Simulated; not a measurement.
**Charge state 0 of V_Si in Si3N4 (P6_3/m)**

Aim: the structure, spin and electronic states of V_Si in Si3N4 (P6_3/m) with charge 0. The model is a cell of 126 host atoms with 1 Si taken out.

Method: plane-wave PAW DFT, PBEsol and r2SCAN; relaxation and single points of a defect supercell.

### Step 1. Set-up

The cell holds 125 atoms: 53 Si and 72 N. Cell: a = 13.206 Å, b = 13.206 Å, c = 8.731 Å, α = 90.0°, β = 90.0°, γ = 120.0°. It derives from Si3N4 (space group P6_3/m). Nearest the centre at fractional (0.353, 0.473, 0.583): N61 at 1.73 Å, N112 at 1.74 Å, N70 at 1.74 Å, N66 at 1.74 Å, Si85 at 2.91 Å, Si2 at 2.91 Å, Si55 at 3.00 Å, Si51 at 3.00 Å.

The host's dielectric constants go in as inputs: (4.29, 4.29, 4.37) for the electrons alone, (8.29, 8.29, 8.25) with the ions, from a response run on this crystal (DFPT, PBEsol) at that run's own cell.

The cell's shortest repeat is 8.7 Å.

Spin is on, and the cell's moment is fixed at 2 μB.

### Step 2. Relaxation, PBEsol

Each atom starts 0.05 Å or so off its site in a random direction: a symmetric start keeps its symmetry, and would miss off-centre moves and Jahn–Teller distortions. Forces are taken at one point at (¼, ¼, ¼). The moment is locked at 2 μB to get this spin state; other moments, where tried, are runs of their own.

q0_M2.relax/input.yaml reads:

```yaml
crystal:
  lattice:
    - [11.43668588, 6.60297367, 0.0]
    - [-11.43668588, 6.60297367, 0.0]
    - [0.0, 0.0, 8.73076733]
  atoms:
    - { symbol: Si, position: [0.01950046, 0.80655545, 0.25] }
    - { symbol: Si, position: [0.3528338, 0.47322211, 0.25] }
    - { symbol: Si, position: [0.68616713, 0.13988878, 0.25] }
    - { symbol: Si, position: [0.21294502, 0.01950046, 0.08333333] }
    - { symbol: Si, position: [0.54627835, 0.68616713, 0.08333333] }
    - { symbol: Si, position: [0.87961168, 0.3528338, 0.08333333] }
    - { symbol: Si, position: [0.13988878, 0.45372165, 0.08333333] }
    - { symbol: Si, position: [0.47322211, 0.12038832, 0.08333333] }
    - { symbol: Si, position: [0.80655545, 0.78705498, 0.08333333] }
    - { symbol: Si, position: [0.19344455, 0.21294502, 0.25] }
    - { symbol: Si, position: [0.52677789, 0.87961168, 0.25] }
    - { symbol: Si, position: [0.86011122, 0.54627835, 0.25] }
    - { symbol: Si, position: [0.12038832, 0.6471662, 0.25] }
    - { symbol: Si, position: [0.45372165, 0.31383287, 0.25] }
    - { symbol: Si, position: [0.78705498, 0.98049954, 0.25] }
    - { symbol: Si, position: [0.31383287, 0.86011122, 0.08333333] }
    - { symbol: Si, position: [0.6471662, 0.52677789, 0.08333333] }
    - { symbol: Si, position: [0.98049954, 0.19344455, 0.08333333] }
    - { symbol: "N", position: [0.0, 0.66666667, 0.25] }
    - { symbol: "N", position: [0.33333333, 0.33333333, 0.25] }
    - { symbol: "N", position: [0.66666667, 0.0, 0.25] }
    - { symbol: "N", position: [0.0, 0.33333333, 0.08333333] }
    - { symbol: "N", position: [0.33333333, 0.0, 0.08333333] }
    - { symbol: "N", position: [0.66666667, 0.66666667, 0.08333333] }
    - { symbol: "N", position: [0.21345843, 0.45653274, 0.25] }
    - { symbol: "N", position: [0.54679176, 0.12319941, 0.25] }
    - { symbol: "N", position: [0.8801251, 0.78986608, 0.25] }
    - { symbol: "N", position: [0.09025902, 0.8801251, 0.08333333] }
    - { symbol: "N", position: [0.42359235, 0.54679176, 0.08333333] }
    - { symbol: "N", position: [0.75692569, 0.21345843, 0.08333333] }
    - { symbol: "N", position: [0.12319941, 0.57640765, 0.08333333] }
    - { symbol: "N", position: [0.45653274, 0.24307431, 0.08333333] }
    - { symbol: "N", position: [0.78986608, 0.90974098, 0.08333333] }
    - { symbol: "N", position: [0.21013392, 0.09025902, 0.25] }
    - { symbol: "N", position: [0.54346726, 0.75692569, 0.25] }
    - { symbol: "N", position: [0.87680059, 0.42359235, 0.25] }
    - { symbol: "N", position: [0.1198749, 0.21013392, 0.08333333] }
    - { symbol: "N", position: [0.45320824, 0.87680059, 0.08333333] }
    - { symbol: "N", position: [0.78654157, 0.54346726, 0.08333333] }
    - { symbol: "N", position: [0.24307431, 0.78654157, 0.25] }
    - { symbol: "N", position: [0.57640765, 0.45320824, 0.25] }
    - { symbol: "N", position: [0.90974098, 0.1198749, 0.25] }
    - { symbol: Si, position: [0.01950046, 0.80655545, 0.58333333] }
    - { symbol: Si, position: [0.68616713, 0.13988878, 0.58333333] }
    - { symbol: Si, position: [0.21294502, 0.01950046, 0.41666667] }
    - { symbol: Si, position: [0.54627835, 0.68616713, 0.41666667] }
    - { symbol: Si, position: [0.87961168, 0.3528338, 0.41666667] }
    - { symbol: Si, position: [0.13988878, 0.45372165, 0.41666667] }
    - { symbol: Si, position: [0.47322211, 0.12038832, 0.41666667] }
    - { symbol: Si, position: [0.80655545, 0.78705498, 0.41666667] }
    - { symbol: Si, position: [0.19344455, 0.21294502, 0.58333333] }
    - { symbol: Si, position: [0.52677789, 0.87961168, 0.58333333] }
    - { symbol: Si, position: [0.86011122, 0.54627835, 0.58333333] }
    - { symbol: Si, position: [0.12038832, 0.6471662, 0.58333333] }
    - { symbol: Si, position: [0.45372165, 0.31383287, 0.58333333] }
    - { symbol: Si, position: [0.78705498, 0.98049954, 0.58333333] }
    - { symbol: Si, position: [0.31383287, 0.86011122, 0.41666667] }
    - { symbol: Si, position: [0.6471662, 0.52677789, 0.41666667] }
    - { symbol: Si, position: [0.98049954, 0.19344455, 0.41666667] }
    - { symbol: "N", position: [0.0, 0.66666667, 0.58333333] }
    - { symbol: "N", position: [0.33333333, 0.33333333, 0.58333333] }
    - { symbol: "N", position: [0.66666667, 0.0, 0.58333333] }
    - { symbol: "N", position: [0.0, 0.33333333, 0.41666667] }
    - { symbol: "N", position: [0.33333333, 0.0, 0.41666667] }
    - { symbol: "N", position: [0.66666667, 0.66666667, 0.41666667] }
    - { symbol: "N", position: [0.21345843, 0.45653274, 0.58333333] }
    - { symbol: "N", position: [0.54679176, 0.12319941, 0.58333333] }
    - { symbol: "N", position: [0.8801251, 0.78986608, 0.58333333] }
    - { symbol: "N", position: [0.09025902, 0.8801251, 0.41666667] }
    - { symbol: "N", position: [0.42359235, 0.54679176, 0.41666667] }
    - { symbol: "N", position: [0.75692569, 0.21345843, 0.41666667] }
    - { symbol: "N", position: [0.12319941, 0.57640765, 0.41666667] }
    - { symbol: "N", position: [0.45653274, 0.24307431, 0.41666667] }
    - { symbol: "N", position: [0.78986608, 0.90974098, 0.41666667] }
    - { symbol: "N", position: [0.21013392, 0.09025902, 0.58333333] }
    - { symbol: "N", position: [0.54346726, 0.75692569, 0.58333333] }
    - { symbol: "N", position: [0.87680059, 0.42359235, 0.58333333] }
    - { symbol: "N", position: [0.1198749, 0.21013392, 0.41666667] }
    - { symbol: "N", position: [0.45320824, 0.87680059, 0.41666667] }
    - { symbol: "N", position: [0.78654157, 0.54346726, 0.41666667] }
    - { symbol: "N", position: [0.24307431, 0.78654157, 0.58333333] }
    - { symbol: "N", position: [0.57640765, 0.45320824, 0.58333333] }
    - { symbol: "N", position: [0.90974098, 0.1198749, 0.58333333] }
    - { symbol: Si, position: [0.01950046, 0.80655545, 0.91666667] }
    - { symbol: Si, position: [0.3528338, 0.47322211, 0.91666667] }
    - { symbol: Si, position: [0.68616713, 0.13988878, 0.91666667] }
    - { symbol: Si, position: [0.21294502, 0.01950046, 0.75] }
    - { symbol: Si, position: [0.54627835, 0.68616713, 0.75] }
    - { symbol: Si, position: [0.87961168, 0.3528338, 0.75] }
    - { symbol: Si, position: [0.13988878, 0.45372165, 0.75] }
    - { symbol: Si, position: [0.47322211, 0.12038832, 0.75] }
    - { symbol: Si, position: [0.80655545, 0.78705498, 0.75] }
    - { symbol: Si, position: [0.19344455, 0.21294502, 0.91666667] }
    - { symbol: Si, position: [0.52677789, 0.87961168, 0.91666667] }
    - { symbol: Si, position: [0.86011122, 0.54627835, 0.91666667] }
    - { symbol: Si, position: [0.12038832, 0.6471662, 0.91666667] }
    - { symbol: Si, position: [0.45372165, 0.31383287, 0.91666667] }
    - { symbol: Si, position: [0.78705498, 0.98049954, 0.91666667] }
    - { symbol: Si, position: [0.31383287, 0.86011122, 0.75] }
    - { symbol: Si, position: [0.6471662, 0.52677789, 0.75] }
    - { symbol: Si, position: [0.98049954, 0.19344455, 0.75] }
    - { symbol: "N", position: [0.0, 0.66666667, 0.91666667] }
    - { symbol: "N", position: [0.33333333, 0.33333333, 0.91666667] }
    - { symbol: "N", position: [0.66666667, 0.0, 0.91666667] }
    - { symbol: "N", position: [0.0, 0.33333333, 0.75] }
    - { symbol: "N", position: [0.33333333, 0.0, 0.75] }
    - { symbol: "N", position: [0.66666667, 0.66666667, 0.75] }
    - { symbol: "N", position: [0.21345843, 0.45653274, 0.91666667] }
    - { symbol: "N", position: [0.54679176, 0.12319941, 0.91666667] }
    - { symbol: "N", position: [0.8801251, 0.78986608, 0.91666667] }
    - { symbol: "N", position: [0.09025902, 0.8801251, 0.75] }
    - { symbol: "N", position: [0.42359235, 0.54679176, 0.75] }
    - { symbol: "N", position: [0.75692569, 0.21345843, 0.75] }
    - { symbol: "N", position: [0.12319941, 0.57640765, 0.75] }
    - { symbol: "N", position: [0.45653274, 0.24307431, 0.75] }
    - { symbol: "N", position: [0.78986608, 0.90974098, 0.75] }
    - { symbol: "N", position: [0.21013392, 0.09025902, 0.91666667] }
    - { symbol: "N", position: [0.54346726, 0.75692569, 0.91666667] }
    - { symbol: "N", position: [0.87680059, 0.42359235, 0.91666667] }
    - { symbol: "N", position: [0.1198749, 0.21013392, 0.75] }
    - { symbol: "N", position: [0.45320824, 0.87680059, 0.75] }
    - { symbol: "N", position: [0.78654157, 0.54346726, 0.75] }
    - { symbol: "N", position: [0.24307431, 0.78654157, 0.91666667] }
    - { symbol: "N", position: [0.57640765, 0.45320824, 0.91666667] }
    - { symbol: "N", position: [0.90974098, 0.1198749, 0.91666667] }
  host:
    repeats: [1, 1, 3]
    atoms:
      - { symbol: Si, position: [0.01950046, 0.80655545, 0.75] }
      - { symbol: Si, position: [0.3528338, 0.47322211, 0.75] }
      # ... 40 more atoms of the perfect host
basis:
  ecutwfc: 420
  xc_grid: 2
hamiltonian:
  xc: pbesol
  pseudopotentials: { kind: paw, paw: { folder: soft_1 }, xc_functional: pbe }
kpoints:
  mp_grid: { grid: [1, 1, 1], shift: [0.25, 0.25, 0.25] }
magnetization:
  spin_polarized: true
  initial_magnetization: 2
  spin_locking: { lock_magnetization: hard }
scf:
  occupations: { method: fixed }
  max_iter: 100
output:
  forces: true
  charged_corrections:
    epsilon: [4.29, 4.29, 4.37]
    static_epsilon: [8.29, 8.29, 8.25]
    defect_position: [0.352834, 0.473222, 0.583333]
relax:
  f_tol: 0.02
  max_steps: 80
  random_displacement: { amplitude: 0.05, seed: 8741 }
checkpoint:
  write: "../q0_M2.relax.run"
  compress: false
  write_wavefunctions: true
  write_every: 100000
```

Command:

```bash
> dft run input.yaml --threads 4 --pin off --max-ram 15073MiB --backend cpu --events-out ev --progress --plain --runs-dir out
```

Numbers of over 12 decimals in the logs are rounded to 6 here.

The program printed:

```text
[... repeated set-up lines and file paths are left out, and long positions are rounded to six places ...]
Engine: dft, aarch64-unknown-linux-gnu
Pseudopotentials: kind: paw
Pseudopotential: Si, paw, valence charge 4, recommended cutoff 420 eV (normal), soft_1/Si.paw
Pseudopotential: N, paw, valence charge 5, recommended cutoff 420 eV (normal), soft_1/N.paw
Functional definition: PBEsol
  exchange = pbesol_x
  correlation = pbesol_c
Crystal: 125 atoms, lattice volume = 1318.628 Å³
Basis set: ecut = 420 eV, 25805 PW (Γ), exchange–correlation on 180×180×120 points (8 copies of the dense FFT grid, shifted against one another)
Bands: 412, of which v1, the nominal top of the filled ones, is band 286 counted from 1 (285 counted from 0)
Symmetry: 1 space group operations
k-points: 1
Non-local potential: Si, projectors of the file, l = 0: 2, l = 1: 2, l = 2: 1
Non-local potential: N, projectors of the file, l = 0: 2, l = 1: 2, l = 2: 1
PAW form: soft (Blöchl's): semilocal exchange-correlation on the pseudo side does not see the compensation charge
PAW frozen core: Si, regenerated for the run's functional, and the local potential with it (the file was generated under x = pbe(κ = 0.804, μ = 0.219515), c = pbe(β = 0.066725))
PAW frozen core: N, regenerated for the run's functional, and the local potential with it (the file was generated under x = pbe(κ = 0.804, μ = 0.219515), c = pbe(β = 0.066725))
PAW one-centre angular grid: Si, 110 points (default); XC on 64 Gauss nodes
PAW one-centre angular grid: N, 110 points (default); XC on 64 Gauss nodes
Initial density: superposition of atomic densities (chi_scale 0.1, normalization cell, long waves kept (reshape's long-wave potential 0.21 eV rms))
Starting moments: Σ|m| = 2 μB on 125 of 125 sites
Initial wavefunctions: pseudopotential atomic-orbital guess
Functional: x = pbesol(κ = 0.804, μ = 0.123457), c = pbesol(β = 0.046)
SCF iter   1: F=—  HF=-60418.427482 eV  |F-HF|=—  |Δ(HF+E_count)|=         —  Δρ=7.46e-2 (↑7.37e-2 ↓7.46e-2)  dr2=3.06e2  dr2_m=7.68e-1  M=2.000 μB ∫|m|=2.055 μB  β_m=0.30  ethr=3.10e-3  ⟨swp⟩=6.0  Hψ=3264  notcnv=0  defer=244
preconditioner: auto → Resta (q_TF=auto, 2.374 Å⁻¹)  ε∞=3.6  [insulator: Δε(μ)=0.128 eV  Ē_g=15.268 eV  n_scr=282 (ndim 8)  ℏωp=24.5 eV  f_vac=0.010  ε∞_Penn≈3.6]
spin=Collinear: Resta preconditioning applied to the charge; magnetization (m = ρ↑ − ρ↓) channel mixes plain (no charge-response kernel on spin).
SCF iter   2: F=—  HF=-60349.080750 eV  |F-HF|=—  |Δ(HF+E_count)|=    6.93e1  Δρ=4.12e-2 (↑3.95e-2 ↓4.12e-2)  dr2=9.36e1  dr2_m=4.02e-1  M=2.000 μB ∫|m|=2.052 μB  β_m=0.41  ethr=3.10e-3  ⟨swp⟩=3.0  Hψ=1426  notcnv=0  defer=246
SCF iter   3: F=—  HF=-60337.472853 eV  |F-HF|=—  |Δ(HF+E_count)|=    1.16e1  Δρ=3.37e-2 (↑2.67e-2 ↓3.37e-2)  dr2=6.49e1  dr2_m=5.31e-1  M=2.000 μB ∫|m|=2.109 μB  β_m=0.35  ethr=3.10e-3  ⟨swp⟩=4.0  Hψ=1734  notcnv=0  defer=246
SCF iter   4: F=—  HF=-60327.782108 eV  |F-HF|=—  |Δ(HF+E_count)|=    9.69e0  Δρ=1.99e-2 (↑1.56e-2 ↓1.99e-2)  dr2=1.88e1  dr2_m=2.91e-1  M=2.000 μB ∫|m|=2.128 μB  β_m=0.68  ethr=3.10e-3  ⟨swp⟩=3.0  Hψ=1283  notcnv=0  defer=247
SCF iter   5: F=—  HF=-60329.966873 eV  |F-HF|=—  |Δ(HF+E_count)|=    2.18e0  Δρ=2.48e-2 (↑1.42e-2 ↓2.48e-2)  dr2=3.30e1  dr2_m=6.12e-1  M=2.000 μB ∫|m|=2.245 μB  β_m=0.52  ethr=3.10e-3  ⟨swp⟩=3.0  Hψ=1282  notcnv=0  defer=245
SCF iter   6: F=—  HF=-60327.924771 eV  |F-HF|=—  |Δ(HF+E_count)|=    2.04e0  Δρ=2.12e-2 (↑1.30e-2 ↓2.12e-2)  dr2=3.03e1  dr2_m=5.39e-1  M=2.000 μB ∫|m|=2.184 μB  β_m=0.44  ethr=3.10e-3  ⟨swp⟩=2.5  Hψ=1277  notcnv=0  defer=246
SCF iter   7: F=—  HF=-60326.715700 eV  |F-HF|=—  |Δ(HF+E_count)|=    1.21e0  Δρ=1.74e-2 (↑1.05e-2 ↓1.74e-2)  dr2=2.00e1  dr2_m=3.14e-1  M=2.000 μB ∫|m|=2.160 μB  β_m=0.38  ethr=3.10e-3  ⟨swp⟩=2.0  Hψ=847  notcnv=0  defer=246
[...]
relax step   6: F+E_penalty+E_count = -60330.71602918 eV  Δ(F+E_penalty+E_count) = -6.703e-3 eV  max|allowed force component| = 9.563e-2 eV/Å  Δτ_max = 0.0205 Å  (13 SCF iters, dr2 threshold 1.55e-6 eV, accepted)
relax step   8: F+E_penalty+E_count = -60330.72223679 eV  Δ(F+E_penalty+E_count) = -6.208e-3 eV  max|allowed force component| = 3.487e-2 eV/Å  Δτ_max = 0.0496 Å  (16 SCF iters, accepted)
relax step   9: F+E_penalty+E_count = -60330.72296523 eV  Δ(F+E_penalty+E_count) = -7.284e-4 eV  max|allowed force component| = 1.822e-2 eV/Å  Δτ_max = 0.0155 Å  (13 SCF iters, accepted)
NSCF: frozen V_eff on 1 k-points
[...]
SCF converged after 13 iterations
Stability checked in part: among states of this total moment the steps that led to this state did not find it unstable. No probe was made; neither looks for a lower state of another moment (fixed_total_moment; see scf.lower_state_search)
Magnetization: 2.0000 μB (287.0000 up, 285.0000 down)
Absolute magnetization: 3.5811 μB (∫|ρ↑−ρ↓|, with the PAW one-centre terms)
Spin contamination: 0.8707 ħ² per cell (⟨S²⟩ above its minimum at these occupations)
Per-site moments (μB) at R_I (Å): [(0.000123203, 0.714521), (0.00108879, 0.695252), (3.113116225587805e-5, 0.713938), [... 122 left out ...]
Free energy (F): -60330.722965 eV
Harris-Foulkes:  -60330.722965 eV  (|F-HF|=1.91e-8)
Internal energy: -60330.722965 eV  (E = F + TS)
E sigma→0 (E₀):  -60330.722965 eV
Fermi energy:    7.778637 (↑ 7.688102, ↓ 7.778637) eV
--- Per-component energies (eV) ---
  E_band       = 383.728878
  E_kinetic    = 11883.857228
  E_local      = -18387.531282  (includes V_loc(G=0)·N_el)
  E_nonlocal   = 3656.541625
  E_hartree    = 6447.853977
  E_xc         = -7308.917216
  E_vxc        = -8071.415567  (∫ρ·V_xc dr)
  E_paw        = -35294.670038  (= ΣΔE_a)
  E_vpaw       = -1593.494768  (= ΣTr[D̂ρ^β])
  E_aug_tail   = 0.064356  (compensation charges beyond the density's cutoff)
  E_ewald      = -21331.617447
  E_core_change = 3.695832  (= ΣΔE_core)
  E_smearing   = -0.000000  (= −TS)
  E_closure    = 0.000000  (closes the sum)
  Σ components = -60330.722965   (vs F -60330.722965, Δ=0.00e0)
--- Forces (eV/Å), atoms counted from 1 ---
  atom   1  Si    -0.00139173    -0.00125939     0.00206313
  atom   2  Si    -0.00661103    -0.00329996     0.00605999
  [... 43 atoms left out ...]
  atom  46  Si    -0.00022046     0.00728153     0.01364779
  [... 4 atoms left out ...]
  atom  51  Si     0.00932602    -0.01546286    -0.00669877
  [... 3 atoms left out ...]
  atom  55  Si     0.00656248    -0.00577733    -0.01131252
  [... 5 atoms left out ...]
  atom  61  N     -0.00561679     0.01271686     0.01446912
  [... 4 atoms left out ...]
  atom  66  N     -0.01076951     0.01822012    -0.00726982
  [... 3 atoms left out ...]
  atom  70  N     -0.00849348    -0.00709857    -0.01217674
  [... 14 atoms left out ...]
  atom  85  Si    -0.01139862    -0.00442075     0.00727030
  [... 2 atoms left out ...]
  atom  88  Si    -0.00744398     0.00584627    -0.00744186
  [... 23 atoms left out ...]
  atom 112  N     -0.00378349     0.00647240    -0.00074297
  [... 13 atoms left out ...]
  max |Σ_I F_I| component: 5.55e-5 eV/Å
--- Band table (eV) ---
  k-point 0 ↑: bands = ["-10.0365", "-9.8956", "-9.7956", "-9.4009", [... 404 left out ...] "16.9558", "16.9919", "17.0221", "17.0460"]
  k-point 0 ↓: bands = ["-10.0270", "-9.8887", "-9.7804", "-9.3914", [... 404 left out ...] "16.9694", "17.0023", "17.0313", "17.0568"]
--- Relaxed structure (9 steps of the walk, 7 accepted, 0 SCFs on fresh bases) ---
  F+E_penalty+E_count = -60330.72296523 eV   max|allowed force component| = 1.822e-2 eV/Å
  atoms:
    - { symbol: Si, position: [0.019729, 0.806620, 0.249449] }
    - { symbol: Si, position: [0.352975, 0.473153, 0.251355] }
    [... 43 atoms left out ...]
    - { symbol: Si, position: [0.546685, 0.684867, 0.413150] }
    [... 4 atoms left out ...]
    - { symbol: Si, position: [0.191640, 0.214829, 0.585115] }
    [... 3 atoms left out ...]
    - { symbol: Si, position: [0.458560, 0.316838, 0.583416] }
    [... 5 atoms left out ...]
    - { symbol: N, position: [0.334284, 0.328145, 0.597118] }
    [... 4 atoms left out ...]
    - { symbol: N, position: [0.199929, 0.440233, 0.584034] }
    [... 3 atoms left out ...]
    - { symbol: N, position: [0.429656, 0.547603, 0.406902] }
    [... 14 atoms left out ...]
    - { symbol: Si, position: [0.350301, 0.471320, 0.910688] }
    [... 2 atoms left out ...]
    - { symbol: Si, position: [0.543255, 0.682528, 0.745394] }
    [... 23 atoms left out ...]
    - { symbol: N, position: [0.423595, 0.547723, 0.755425] }
    [... 13 atoms left out ...]
```

The job ended after 14 min (4 threads of Arm Neoverse V2, shared host; peak memory 5.5 GiB).

Step by step:

```csv
step,energy less that of the first step (eV),largest force component (eV/Å)
1,0.0000,3.5107
2,-3.1737,2.2155
3,-4.9699,0.5417
4,-4.8535,1.5271
5,-5.0248,0.1573
6,-5.0315,0.0956
7,-4.9896,0.3288
8,-5.0377,0.0349
9,-5.0384,0.0182
```

Relaxation steps 4, 7 were tried and not accepted.

The atoms that moved most (Å, from the sites as typed, ahead of the random displacement, the mean shift of all atoms taken out):

```csv
atom,dx,dy,dz,length
N66,0.030,-0.197,0.010,0.199
N61,0.068,-0.028,0.124,0.144
N70,0.058,0.046,-0.082,0.110
Si5,-0.003,-0.053,-0.023,0.057
Si85,-0.009,-0.029,-0.048,0.057
Si88,0.005,-0.044,-0.037,0.057
Si55,0.019,0.052,0.004,0.056
N29,0.010,-0.047,-0.024,0.054
```

The largest force component ends at 0.0182 eV/Å, within the tolerance of 0.02 eV/Å. The energy fell by 5.04 eV, counted from the randomly displaced start.

Neighbours of the ideal centre at the end:

```csv
atom,distance (Å)
N112,1.783
N61,1.810
N70,1.836
N66,1.841
Si85,2.858
Si2,2.898
Si51,2.985
Si88,3.003
Si55,3.016
Si48,3.045
Si90,3.057
```

[end of part 1 of 2]

[Logs are printed without paths, hosts, clocks, repeated set-up lines and the standing remarks that a program may print on its own settings, such as how far it seeks lower states.]

[Hosts, paths, dates, database ids (printed as entryN), source tags and the programs' standing remarks are cut or masked in the printed files.]

[A defect's name tells the site on which it was built; relaxed atoms can leave that site.]

[For some hosts the program warned that the k-mesh of the response run may be too coarse for force constants and the static dielectric constant; such warnings are not shown here.]
